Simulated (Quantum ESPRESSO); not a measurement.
# PbF2 (Fluorocronite): pressure against volume, fitted and tested on a withheld row

The database entry behind the starting cell differs from later determinations by our own check (0.1 to 0.3 % short, probably kX units), so it need not match the best structure at ambient conditions.

System: PbF2 (Fluorocronite), 1 Pb and 2 F in the cell, space group Fm-3m. From the study “PbF2 (Fluorocronite): a worked LO-TO splitting”.

Method: DFT LDA, scalar-relativistic, plane waves, PseudoDojo norm-conserving pseudopotentials (Quantum ESPRESSO 7.5). Settings shared by all rows: cutoff 92 Ry, 8×8×8 k-mesh, fixed occupations, SCF threshold 1.00e-12 Ry.

Each row is one run; the cell is scaled evenly and the fractional positions agree within 0.0002.

Results; the value marked ? is withheld (times on 4 MPI ranks of Intel Xeon Platinum 8259CL at 2.50GHz (Skylake/Cascade Lake), shared host):

| volume (Å³/atom) | pressure (GPa) | time |
| --- | --- | --- |
| 15.372 | 6.31 | 16 s |
| 15.862 | 2.88 | 15 s |
| 16.353 | 0.00 | 16 s |
| 16.844 | ? | 16 s |
| 17.334 | -4.46 | 17 s |

Q: Choose a law, fit it, and give the withheld pressure (volume = 16.844 Å³/atom).

**Law.** The bulk modulus is B = −dP/d ln V, and it changes with volume, so the pressure is fitted as a parabola in u = ln(V/16.353). In symbols, P = c0 + c1 u + c2 u², with pressure in GPa.

**Fit.** Least squares on 4 rows gives c0 = -0.011851, c1 = -88.8209 and c2 = 214.647.

| volume (Å³/atom) | u | computed | fit | computed − fit |
| --- | --- | --- | --- | --- |
| 15.372 | -0.061864 | 6.31 | 6.304 | 0.006 |
| 15.862 | -0.030485 | 2.88 | 2.895 | -0.015 |
| 16.353 | 0 | 0.00 | -0.012 | 0.012 |
| 17.334 | 0.058259 | -4.46 | -4.458 | -0.002 |

At V = 16.353, where u = 0, the slope gives B = −dP/d ln V = 88.8 GPa. The fit crosses zero pressure at u = -1.3e-4, V = 16.35 Å³/atom.

**Prediction.** At volume = 16.844 Å³/atom, u = 0.029583, so the law predicts -2.452 GPa. The computed value is -2.43 GPa, 0.022 above the prediction (0.9 % of it). The row lies between fitted rows, so this is an interpolation.

[Hosts, paths, dates, database ids (printed as entryN), source tags and the programs' standing remarks are cut or masked in the printed files.]
